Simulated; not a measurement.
# TaC (Fm-3m): mode 4 T1u against volume, fitted and tested on a withheld row

The database entry behind the starting cell differs from later determinations by our own check (0.1 to 0.3 % short, probably kX units), so it need not match the best structure at ambient conditions.

System: TaC (Fm-3m), 1 C and 1 Ta in the cell. From the study “TaC (Fm-3m): zone-centre modes under pressure”.

Method: DFT PBEsol, scalar-relativistic, plane waves, PAW; PAW set soft_1. Settings shared by all rows: cutoff 420 eV, 16×16×16 k-mesh. These are harmonic frequencies at zero temperature: anharmonic shifts, linewidths and thermal expansion are left out. Spin-orbit coupling is left out, which can matter for the heavy elements here. The runs are without spin polarisation, although the cell has an odd electron count. The PAW files were made for PBE; the program adapts parts of them to the functional of the run, but their partial waves stay those of PBE, an approximation that was not tested in this session. Only the zone centre was solved, so an instability at another wavevector cannot show here.

Each mode is tracked from rest by its pattern, and modes that stay within 0.3 cm⁻¹ of each other stand once; shape and atoms are relaxed in each cell where symmetry leaves them free; all runs use 16×16×16 k points and Methfessel-Paxton smearing of 0.2 eV.

Results; the value marked ? is withheld:

```csv
volume (Å³/atom),mode 4 T1u (cm⁻¹)
9.8438,681.2
10.063,656.8
10.281,633.0
10.5,609.8
10.719,587.1
10.828,576.0
10.938,564.9
11.156,543.2
11.375,?
11.594,501.0
```

Q: Fit the rows given and predict the mode 4 T1u at volume = 11.375 Å³/atom.

**Law.** A mode obeys ln ω = const − γ ln V where its Grüneisen parameter γ is constant; over this range γ drifts, so a cubic in u = ln(V/10.828) is fitted. In symbols, ln ω = c0 + c1 u + c2 u² + c3 u³, with mode 4 T1u in cm⁻¹.

**Fit.** Least squares on 9 rows gives c0 = 6.3561, c1 = -1.9076, c2 = -1.7716 and c3 = -2.5066.

```csv
volume (Å³/atom),ln ω,computed,fit,computed − fit
9.8438,6.5239,681.2,681.27,-0.07
10.063,6.4874,656.8,656.78,0.02
10.281,6.4505,633.0,633.07,-0.07
10.5,6.4131,609.8,609.83,-0.03
10.719,6.3752,587.1,587.12,-0.02
10.828,6.3561,576.0,576.00,0.00
10.938,6.3366,564.9,564.89,0.01
11.156,6.2975,543.2,543.23,-0.03
11.594,6.2166,501.0,501.01,-0.01
```

At u = 0 the slope gives γ = −c1 = 1.91, and γ changes by −2 c2 = 3.54 per unit of ln V.

**Prediction.** At volume = 11.375 Å³/atom, the fit gives ln ω = 6.2575, so the law predicts 521.91 cm⁻¹. The computed value is 521.9 cm⁻¹, within one unit of its last digit of the prediction. The row lies between fitted rows, so this is an interpolation.

Measured cost of this study's runs, whether or not they are used above (PBEsol, TaC, 2 atoms, k-mesh 16×16×16, cutoff 420 eV), all on 4 threads of Intel Xeon at 2.70GHz, shared host:

| run | runs | wall time |
| --- | --- | --- |
| cell relaxation | 2 | 4.1 to 5.2 s each |
| DFPT phonons | 10 | 10 to 15 s each |
| SCF | 9 | 1 to 1.5 s each |

[Logs are printed without paths, hosts, clocks, repeated set-up lines and the standing remarks that a program may print on its own settings, such as how far it seeks lower states.]

[Hosts, paths, dates, database ids (printed as entryN), source tags and the programs' standing remarks are cut or masked in the printed files.]
